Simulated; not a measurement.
## Angle-resolved view of the (110) face of bcc Na (6-atom slab)

How far below the vacuum do the levels of the (110) face of bcc Na (6-atom slab) lie, and where along the normal do they sit?

Main program and level: unnamed code; DFT, PBEsol, plane-wave PAW, default files, scalar-relativistic.

Report form: the programs' logs are mostly left out.

### 1. The starting structure

The cell holds 6 atoms: 6 Na. Cell: a = 3.708 Å, b = 6.056 Å, c = 28.139 Å, α = 90.0°, β = 90.0°, γ = 144.7°. It derives from Na. How the cell was made: stoichiometric; both faces alike. Regions: L1, 1 atom (1 Na); L2, 1 atom (1 Na); L3, 1 atom (1 Na); rest, 3 atoms (3 Na). Vacuum lies along c.

### 2. Relaxation

Levels and vacuum steps follow bond lengths, so the atoms are relaxed first. 2 atoms are held to stand for the bulk.

The input, input.yaml:

```yaml
crystal:
  lattice:
    - [3.708320779, 0.0, 0.0]
    - [-4.9444277053, 3.4962383595, 0.0]
    - [0.0, 0.0, 28.1391561852]
  atoms:
    - { symbol: Na, position: [1.0, 1.0, 0.769005156] }
    - { symbol: Na, position: [1.0, 0.5, 0.661403093] }
    - { symbol: Na, position: [1.0, 1.0, 0.553801031] }
    - { symbol: Na, position: [1.0, 0.5, 0.446198969] }
    - { symbol: Na, position: [1.0, 1.0, 0.338596907] }
    - { symbol: Na, position: [1.0, 0.5, 0.230994844] }
kpoints:
  mp_grid: { grid: [14, 14, 1] }
scf:
  occupations: { method: fermi_dirac, width: 0.05 }
  n_extra_bands: 8
hamiltonian:
  xc: pbesol
  pseudopotentials: { kind: paw }
output:
  forces: true
  write_potential: true
  volumetric_format: []
relax:
  f_tol: 0.03
  max_steps: 45
  constraints: [{ sites: [2, 3] }]
```

Launch:

```console
> dft run input.yaml --threads 4 --pin off --max-ram 10240MiB --backend cpu --events-out ev --progress --plain --runs-dir out
```

Run time: 22 s. Hardware: 4 threads of Intel Xeon Platinum 8488C (Sapphire Rapids), shared host; peak memory 1.1 GiB; 86 s of CPU time.

Step by step:

```csv
step,energy less that of the first step (eV),largest force component (eV/Å)
1,0.0000,0.0697
2,-0.0080,0.0607
3,-0.0229,0.0142
4,-0.0250,0.0156
5,-0.0255,0.0030
```

Forces are held to the 8 operations that the run works with; a distortion that breaks them can't arise in this run.

The atoms that moved most (Å):

```
atom     dx     dy      dz  length
 Na1  0.000  0.000  -0.373   0.373
 Na6  0.000  0.000   0.373   0.373
 Na5  0.000  0.000   0.160   0.160
 Na2  0.000  0.000  -0.160   0.160
```

Final coordinates:

```xyz
6
Lattice="3.7083 0.0000 0.0000 -4.9444 3.4962 0.0000 0.0000 0.0000 28.1392" Properties=species:S:1:pos:R:3
Na   -1.2361    3.4962   21.2666
Na    1.2361    1.7481   18.4517
Na   -1.2361    3.4962   15.5835
Na    1.2361    1.7481   12.5557
Na   -1.2361    3.4962    9.6874
Na    1.2361    1.7481    6.8726
```

This step gave:

* free energy: -8854.8556 eV
* energy at zero smearing: -8854.8454 eV
* smearing term TS: 0.02044 eV
* Fermi energy: 0.01892 eV
* symmetry operations: 8
* work function, upper face: 2.782 eV
* work function, lower face: 2.782 eV

The relaxation ends 4.3 meV an atom lower, with a largest force component of 0.0030 eV/Å on the free atoms.

### 3. Layer-resolved bands, DOS and potential

This is the main run. States are solved along the surface zone's path and weighed by where they lie along the normal, since photoemission sees the top layers.

The input, input.yaml:

```yaml
crystal:
  lattice:
    - [3.708320779, 0.0, 0.0]
    - [-4.9444277053, 3.4962383595, 0.0]
    - [0.0, 0.0, 28.1391561852]
  atoms:
    - { symbol: Na, position: [1.0, 1.0, 0.7557647094] }
    - { symbol: Na, position: [1.0, 0.5, 0.6557317095] }
    - { symbol: Na, position: [1.0, 1.0, 0.553801031] }
    - { symbol: Na, position: [1.0, 0.5, 0.446198969] }
    - { symbol: Na, position: [1.0, 1.0, 0.3442682905] }
    - { symbol: Na, position: [1.0, 0.5, 0.2442352906] }
kpoints:
  mp_grid: { grid: [18, 18, 1] }
scf:
  occupations: { method: fermi_dirac, width: 0.05 }
  n_extra_bands: 13
hamiltonian:
  xc: pbesol
  pseudopotentials: { kind: paw }
output:
  forces: true
  write_potential: true
  volumetric_format: []
  efg: { contact_densities: true }
  dos:
    projected: true
    de: 0.05
    e_range: [-30, 12]
    method: { smearing: { sigma: 0.15, scheme: gaussian } }
  eigenstates:
    kpoints:
      - [0.5, 0.0, 0.0]
      - [0.45833333, 0.0, 0.0]
      - [0.41666667, 0.0, 0.0]
      - [0.375, 0.0, 0.0]
      - [0.33333333, 0.0, 0.0]
      - [0.29166667, 0.0, 0.0]
      # [... 32 more points ...]
      - [0.05, 0.05, 0.0]
      - [0.025, 0.025, 0.0]
    e_range: [-8.0, 4.0]
    unfold:
      supercell_matrix: [[1, 0, 0], [0, 1, 0], [0, 0, 1]]
      layers:
        axis: 3
        edges: [0.102084, 0.294252, 0.449983, 0.550017, 0.705748, 0.897915]
```

The job ended after 14 s (4 threads; peak memory 1.4 GiB).

Numbers from this step:

```yaml
free_energy: -8854.8502 eV
energy_at_zero_smearing: -8854.8380 eV
smearing_term_ts: 0.02438 eV
fermi_energy: 0.03182 eV
zero_of_energy: Fermi level
share_of_occupied_states_in_no_projected_shell: 0.0055 of the occupied states in the window
dos_at_the_fermi_level: 2.957 states/eV/cell
work_function_upper_face: 2.778 eV
work_function_lower_face: 2.778 eV
```

A(k,E), total over k along the path and E. Zero: Fermi level.

Ten even steps from '0' (0.00 eV⁻¹) to '9' (6.57 eV⁻¹), each cell a mean:
```
443623101333244412533322012332
376521333124435211345402332144
469311010024144221233210110142
766121100223533001234111001124
532111122114442221264111221135
001211212112652112242112112115
000322010112632222322121111124
000121222123023223302212222132
000122010222003443000321111230
000032222230000110000222221310
000013222320000000000032222300
000002323300000000000013223100
000000243000000000000001331000
000000000000000000000000000000
000000000000000000000000000000
000000000000000000000000000000
000000000000000000000000000000
000000000000000000000000000000
000000000000000000000000000000
000000000000000000000000000000
000000000000000000000000000000
000000000000000000000000000000
```
Columns: k along the path (Å⁻¹) from 0 to 5.53 (not evenly spaced); rows upwards: E (eV) from -7.7 to 2.97.

A(k,E), top over k along the path and E. Zero: Fermi level.

Ten even steps from '_' (0.00 eV⁻¹) to '@' (1.05 eV⁻¹), each cell a mean:
```
****++##----..__..--====--****==::--**==++==--::__..::====--
++@@%%==::..======::--##**==##--::::==**##++..--====--..****
**##@@--::..........--++::++==----::::====--::__....__::++--
##++++::----..__..------##++--....::--++==::::::__..--::--**
--::::::::::------::::++**++::----..--**==::::::----::::--**
____..--::::--::--::::::##++--....--------::..--::----..::++
______----::..::..::::----------------..::::::..::....::----
______..::::--::--::----__..--------::__::--::::::::::::--..
________::--......----..____::----::______----::....::--::__
________::--------::::____________________..--------::--..__
__________----::----..______________________----::----::____
__________..------::________________________..--------______
____________..::..____________________________..::::________
____________________________________________________________
____________________________________________________________
____________________________________________________________
____________________________________________________________
____________________________________________________________
____________________________________________________________
____________________________________________________________
____________________________________________________________
____________________________________________________________
```
Columns: k along the path (Å⁻¹) from 0 to 5.53 (not evenly spaced); rows upwards: E (eV) from -7.7 to 2.97.

A(k,E), middle over k along the path and E. Zero: Fermi level.

Ten even steps from '_' (0.00 eV⁻¹) to '@' (0.92 eV⁻¹), each cell a mean:
```
==----**::..______..::--..--==--..::====--==::________::::::
--%%##==..__::..::..--==##----......==++++--__..........++++
++##@@==....________::==..====......--==--::..________..----
%%####......______....==--==--____::::--++......____....----
++--::........::......==**==::----....##==::....::::....--**
____::--::..........::::++**..____..--==::................==
______--::::______::..--%%==--....--==::==..::..____..::..**
______..::..--::--....==__----====----__::--..--::--::..==::
______..--..__..__..--..____------==______--::__......::::__
________----......--::..______..::________::--........--::__
________..--==--==--::____________________..--==----==--____
__________::::::::--________________________::::::::--..____
____________--==--____________________________::====..______
____________________________________________________________
____________________________________________________________
____________________________________________________________
____________________________________________________________
____________________________________________________________
____________________________________________________________
____________________________________________________________
____________________________________________________________
____________________________________________________________
```
Columns: k along the path (Å⁻¹) from 0 to 5.53 (not evenly spaced); rows upwards: E (eV) from -7.7 to 2.97.

Peaks of A(k,E) at the labelled points: for each region the eleven nearest the zero at most, each over 6 % of that point's highest, and the highest may be left out; weight and spread sum the levels within three half widths or 0.3 eV, so near peaks share levels. Peaks of the spectral function, the first 40 of 86 rows:

```
point  weight on  E (eV)  A (1/eV)  weight near the peak  rms spread of levels (eV)
(½,0)      total    0.74     4.092                     2                      0.107
(½,0)      total    0.94      4.55                     3                      0.187
(½,0)      total    1.18      4.82                     4                      0.204
(½,0)      total    1.42     7.224                     3                      0.117
(½,0)      total    1.98     5.798                     2                      0.043
(½,0)      total    2.58     3.859                     2                      0.147
(½,0)      total    2.88     3.818                     1                          0
(½,0)        top    0.94     0.686                 0.305                      0.151
(½,0)        top    1.42     1.353                 0.455                      0.085
(½,0)        top       2     1.298                 0.455                      0.043
(½,0)        top    2.58     0.884                 0.436                      0.146
(½,0)        top    2.88     0.785                 0.202                          0
(½,0)     middle    0.72     0.793                 0.242                      0.052
(½,0)     middle    1.18     0.986                 0.548                      0.134
(½,0)     middle    1.42     1.078                 0.533                      0.121
(½,0)     middle    1.96     1.045                 0.333                      0.033
(½,0)     middle     2.6     0.305                 0.268                       0.12
(½,0)     middle    2.88     0.742                 0.211                          0
    Γ      total   -3.14     3.714                     2                      0.124
    Γ      total    -2.9     3.777                     2                      0.124
    Γ      total   -2.38     3.426                     1                          0
    Γ      total    -1.7     3.332                     1                          0
    Γ      total   -0.84     3.294                     1                          0
    Γ      total    0.06     3.293                     1                          0
    Γ      total    0.84     3.298                     1                          0
    Γ      total    2.06     3.496                     1                          0
    Γ      total     2.4     3.499                     1                          0
    Γ        top   -3.14     0.314                 0.239                      0.112
    Γ        top    -2.9     0.611                 0.239                      0.112
    Γ        top   -2.38     0.781                 0.232                          0
    Γ        top    -1.7     0.777                 0.235                          0
    Γ        top   -0.84     0.698                 0.211                          0
    Γ        top    0.06      0.83                 0.253                          0
    Γ        top    0.84      0.83                 0.253                          0
    Γ        top    2.06     0.834                 0.247                          0
    Γ        top     2.4     0.489                  0.13                          0
    Γ     middle   -3.14      0.78                 0.254                      0.059
    Γ     middle   -2.38     0.877                  0.27                          0
    Γ     middle    -1.7      0.21                 0.056                          0
    Γ     middle   -0.84     0.669                 0.207                          0
```

The DOS has structure finer than the step of the table below, so its rows give means over 1 eV, whole bins alone (the curve runs from -27.1 to 3.83 eV). Peaks (eV: height): total -24.9: 88.5; Na 3s 0.4: 2.88; Na 2p -24.9: 88.4.

* holds the states left over by the projection beside any projected weight of its own. Table of DOS by E, zero at the Fermi level; means over each step; values in states/eV/cell:

```
E (eV)    total   Na 3s   Na 3p*    Na 2p
   -26  0.00129       0        0  0.00129
   -25     35.9  0.0164        0     35.9
   -24    0.130  5.6e-5        0    0.130
   -23        0       0        0        0
   -22        0       0        0        0
   -21        0       0        0        0
   -20        0       0        0        0
   -19        0       0        0        0
   -18        0       0        0        0
   -17        0       0        0        0
   -16        0       0        0        0
   -15        0       0        0        0
   -14        0       0        0        0
   -13        0       0        0        0
   -12        0       0        0        0
   -11        0       0        0        0
   -10        0       0        0        0
    -9        0       0        0        0
    -8        0       0        0        0
    -7        0       0        0        0
    -6        0       0        0        0
    -5        0       0        0        0
    -4        0  3.1e-5        0        0
    -3    0.560   0.558  0.00269        0
    -2     1.65    1.63   0.0219        0
    -1     2.38    2.29   0.0893        0
     0     3.07    2.61    0.455        0
     1     3.68    1.81     1.87        0
     2     4.26    1.27     2.98        0
     3     4.91   0.571     4.34        0
```

Sums over each group's atoms; a table of it gives point samples, which can step over narrow peaks. The DOS of the group by E, zero at the Fermi level; 7 of 8 lines; values in states/eV:

| E (eV) | other layers: Na 3s | layer 1: Na 3s | layer 2: Na 3s | layer 3: Na 3s | layer 1: Na 2p | layer 2: Na 2p | layer 3: Na 2p |
| --- | --- | --- | --- | --- | --- | --- | --- |
| -26 | 0 | 0 | 0 | 0 | 0 | 0 | 0 |
| -25 | 0.0137 | 0.00473 | 0.00529 | 0.00370 | 18.9 | 4.19 | 5.95 |
| -24 | 0 | 0 | 0 | 0 | 0 | 0 | 0 |
| -23 | 0 | 0 | 0 | 0 | 0 | 0 | 0 |
| -22 | 0 | 0 | 0 | 0 | 0 | 0 | 0 |
| -21 | 0 | 0 | 0 | 0 | 0 | 0 | 0 |
| -20 | 0 | 0 | 0 | 0 | 0 | 0 | 0 |
| -19 | 0 | 0 | 0 | 0 | 0 | 0 | 0 |
| -18 | 0 | 0 | 0 | 0 | 0 | 0 | 0 |
| -17 | 0 | 0 | 0 | 0 | 0 | 0 | 0 |
| -16 | 0 | 0 | 0 | 0 | 0 | 0 | 0 |
| -15 | 0 | 0 | 0 | 0 | 0 | 0 | 0 |
| -14 | 0 | 0 | 0 | 0 | 0 | 0 | 0 |
| -13 | 0 | 0 | 0 | 0 | 0 | 0 | 0 |
| -12 | 0 | 0 | 0 | 0 | 0 | 0 | 0 |
| -11 | 0 | 0 | 0 | 0 | 0 | 0 | 0 |
| -10 | 0 | 0 | 0 | 0 | 0 | 0 | 0 |
| -9 | 0 | 0 | 0 | 0 | 0 | 0 | 0 |
| -8 | 0 | 0 | 0 | 0 | 0 | 0 | 0 |
| -7 | 0 | 0 | 0 | 0 | 0 | 0 | 0 |
| -6 | 0 | 0 | 0 | 0 | 0 | 0 | 0 |
| -5 | 0 | 0 | 0 | 0 | 0 | 0 | 0 |
| -4 | 0 | 0 | 0 | 0 | 0 | 0 | 0 |
| -3 | 0.286 | 0.0453 | 0.120 | 0.120 | 0 | 0 | 0 |
| -2 | 0.794 | 0.247 | 0.283 | 0.264 | 0 | 0 | 0 |
| -1 | 1.10 | 0.396 | 0.315 | 0.387 | 0 | 0 | 0 |
| 0 | 1.29 | 0.483 | 0.415 | 0.393 | 0 | 0 | 0 |
| 1 | 0.862 | 0.273 | 0.286 | 0.303 | 0 | 0 | 0 |
| 2 | 0.703 | 0.254 | 0.245 | 0.205 | 0 | 0 | 0 |
| 3 | 0.252 | 0.0890 | 0.0853 | 0.0780 | 0 | 0 | 0 |

Simulated valence spectra by photon energy, shown to 13 eV, since a deeper line would dwarf them at some energies; the 100 % can be that line's tail at the edge; this run's widths, added to any smearing of the DOS itself: Gaussian 0.1 eV, Lorentzian 0.2 eV plus 0.05 an eV of depth. Intensity against binding energy, zero at the Fermi level; values in % of the maximum within 13 eV:

| binding energy (eV) | 21.2 eV | 100 eV | 1486.7 eV | 8047.8 eV | 9251.7 eV |
| --- | --- | --- | --- | --- | --- |
| -1 | 2.72 | 19.0 | 4.29 | 2.98 | 2.95 |
| 0 | 56.0 | 64.2 | 56.0 | 55.2 | 55.2 |
| 1 | 86.7 | 89.2 | 88.5 | 89.1 | 89.1 |
| 2 | 58.4 | 65.8 | 63.1 | 64.0 | 64.1 |
| 3 | 18.7 | 35.9 | 23.9 | 24.0 | 24.1 |
| 4 | 2.04 | 27.3 | 4.65 | 2.69 | 2.64 |
| 5 | 0.863 | 29.1 | 3.61 | 1.33 | 1.28 |
| 6 | 0.494 | 31.9 | 3.50 | 0.957 | 0.896 |
| 7 | 0.323 | 35.4 | 3.66 | 0.815 | 0.746 |
| 8 | 0.229 | 39.5 | 3.97 | 0.767 | 0.690 |
| 9 | 0.171 | 44.5 | 4.39 | 0.771 | 0.684 |
| 10 | 0.133 | 50.6 | 4.93 | 0.810 | 0.711 |
| 11 | 0.106 | 58.0 | 5.61 | 0.880 | 0.766 |
| 12 | - | 67.2 | 6.48 | 0.982 | 0.850 |

Maxima picked by a test of local sharpness, so broad peaks and shoulders can be missing; peaks within 0.45 eV of a curve's cut are left out. Valence peaks, by row:

```
photon energy (eV)  binding energy (eV)  height (% of the maximum within 13 eV)  main shell  its share (%)
              21.2                  0.6                                     100       Na 3s          98.79
               100                25.05                                   20932       Na 2p            100
               100                  0.6                                     100       Na 3s           78.7
              1487                24.95                                    1950       Na 2p          99.98
              1487                  0.6                                     100       Na 3s          97.98
              8048                 24.9                                   271.6       Na 2p          99.88
              8048                 0.65                                     100       Na 3s          99.72
              9252                 24.9                                   231.2       Na 2p          99.86
              9252                 0.65                                     100       Na 3s          99.76
```

The planar mean, electrostatic potential oscillates, so the rows of the table below give means over windows of 2.93 Å about each position, cut where the curve ends. Its maxima inside the range that stand out by 2 % of the span (Å: eV): 8.2: 1.65, 11.1: 1.73, 14.1: 1.95, 17.0: 1.73, 19.9: 1.65. Its minima: 6.9: -5.86, 9.7: -5.73, 12.6: -5.71, 15.5: -5.71, 18.5: -5.73, 21.3: -5.86.

From the Fermi level. Planar mean, electrostatic potential against z; means over each step:

| z (Å) | planar mean, electrostatic potential (eV) |
| --- | --- |
| 1.47 | 2.78 |
| 4.40 | 2.38 |
| 7.33 | -1.01 |
| 10.26 | -0.882 |
| 13.19 | -0.786 |
| 16.12 | -0.884 |
| 19.05 | -0.922 |
| 21.98 | -0.765 |
| 24.91 | 2.72 |
| 27.84 | 2.78 |

Window up to 3.8 eV. Shell moments, by row:

```
element  shell  occupied states an atom  centre of occupied part (eV)  rms width of occupied part (eV)  centre up to the window's top (eV)  rms width up to the window's top (eV)
     Na     3s                   0.9618                        -1.334                            1.508                            -0.07056                                  1.859
     Na     2p                    5.997                         -24.9                           0.1543                               -24.9                                 0.1543
     Na    3p*                  0.04075                       -0.6295                            0.592                               2.427                                  1.059
```

The spectra weight each projected shell by its atomic cross section (Dirac–Hartree–Slater) and angular factor, for linear light with the analyser at 10° from the polarisation. Broadening, on top of any smearing of the DOS itself: a Gaussian of 0.1 eV and a Lorentzian of 0.2 eV plus 0.05 times the binding energy (full widths), Fermi edge at 300 K. Each atom is damped by exp[−depth/(λ cos θ)], θ = 75° from the normal, λ from the universal curve. Curves are cut 10 eV under the photon energy, above any shell that the free atom's threshold puts out of reach, or at the lower edge of the window: 11.2 eV at 21.2 eV, 27.1 eV at 100 eV, 27.1 eV at 1486.7 eV, 27.1 eV at 8047.8 eV and 27.1 eV at 9251.7 eV. A star in tables and legends marks shells that hold the states left over by the projection (0.5 % of the filled ones), a stand-in for orbitals that the files don't project on. Dipole terms alone, which is rough above 3 keV; no background, satellites or final-state effects.

How the area divides among the shells (%):

```
shell  21.2 eV  100 eV  1486.7 eV  8047.8 eV  9251.7 eV
Na 3s     99.1     0.4        5.1       28.6       32.0
Na 2p      0.0    99.6       94.9       71.4       67.9
```

Cross sections used, in Mb an electron:

```csv
shell,21.2 eV,100 eV,1486.7 eV,8047.8 eV,9251.7 eV
Na 3s,0.098,0.014,8.5e-5,8.8e-7,5.8e-7
Na 2p,-,0.79,4.4e-4,9.0e-7,5.2e-7
```

(Part 1 of 2 ends here.)

[Logs are printed without paths, hosts, clocks, repeated set-up lines and the standing remarks that a program may print on its own settings, such as how far it seeks lower states.]

[Hosts, paths, dates, database ids (printed as entryN), source tags and the programs' standing remarks are cut or masked in the printed files.]

[Maps of the electrostatic potential energy from the program leave out the sawtooth potential of an applied field or a dipole correction, so their vacuum need not be flat; work functions include it.]
